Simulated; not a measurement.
Entries from a set of simulations; values are calculated unless marked as measured.

### Lattice dynamics of YbPd (Pm-3m)

It takes space group Pm-3m (No. 221, cubic). The conventional cell has a = 3.424 Å, b = 3.424 Å, c = 3.424 Å, α = 90.00°, β = 90.00°, γ = 90.00°. Nearest to Yb lie 8 Pd at 2.97 Å. Pd has 8 Yb at 2.97 Å nearest. Farther neighbours are not listed.

```
Yb Pd
1.0
     3.42439    0.00000    0.00000
     0.00000    3.42439    0.00000
     0.00000    0.00000    3.42439
Yb Pd
1 1
Direct
  0.50000 0.50000 0.50000
  0.00000 0.00000 0.00000
```

```yaml
method: DFT PBEsol, scalar-relativistic, plane waves, PAW
program: unnamed code
settings_of_one_run: cutoff 420 eV, 12×12×12 k-mesh, 4×4×4 q-mesh, Methfessel-Paxton occupations, smearing width 0.2 eV
cost: 4 runs, 4.4 min in all on 8 threads of Arm Neoverse V2, shared host (the runs of this entry)
notes: With no gap, or one that is small against the smearing, the frequencies hang on the k mesh and the smearing, most of all near Kohn anomalies. The phonon runs are without spin polarisation, although Yb often carries a moment. The 4f shell is treated without a U, so valence and screening may be off. Spin-orbit coupling is left out, which can matter for the heavy elements here. These are harmonic frequencies at zero temperature: anharmonic shifts, linewidths and thermal expansion are left out.
space_group_after_relaxation_within_0p01_a: Pm-3m
volume_per_atom: 20.1 Å³
electronic_character: no gap on this mesh
highest_optical_mode_at_the_zone_centre_no_lo_to_term: 116 cm⁻¹
lowest_optical_zone_centre_mode: 116 cm⁻¹
lowest_mode_on_the_q_mesh_acoustic_modes_at_gamma_apart: 31.7 cm⁻¹
highest_frequency_on_the_path_or_at_a_solved_wavevector: 129 cm⁻¹
zero_point_energy_per_atom: 16.1 meV
heat_capacity_at_300_k: 24.5 J/(mol atoms K)
vibrational_entropy_at_300_k: 48.8 J/(mol atoms K)
debye_temperature_second_moment: 169 K
imaginary_modes_on_the_4x4x4_q_mesh: none
```

The structure is a minimum as far as tested: no mode is imaginary at the 10 irreducible wavevectors of the 4×4×4 mesh, and the softest away from the acoustic zeros lies at 32 cm⁻¹. The optical modes at Γ form one degenerate level at 116 cm⁻¹.

[Logs are printed without paths, hosts, clocks, repeated set-up lines and the standing remarks that a program may print on its own settings, such as how far it seeks lower states.]

[Hosts, paths, dates, database ids (printed as entryN), source tags and the programs' standing remarks are cut or masked in the printed files.]
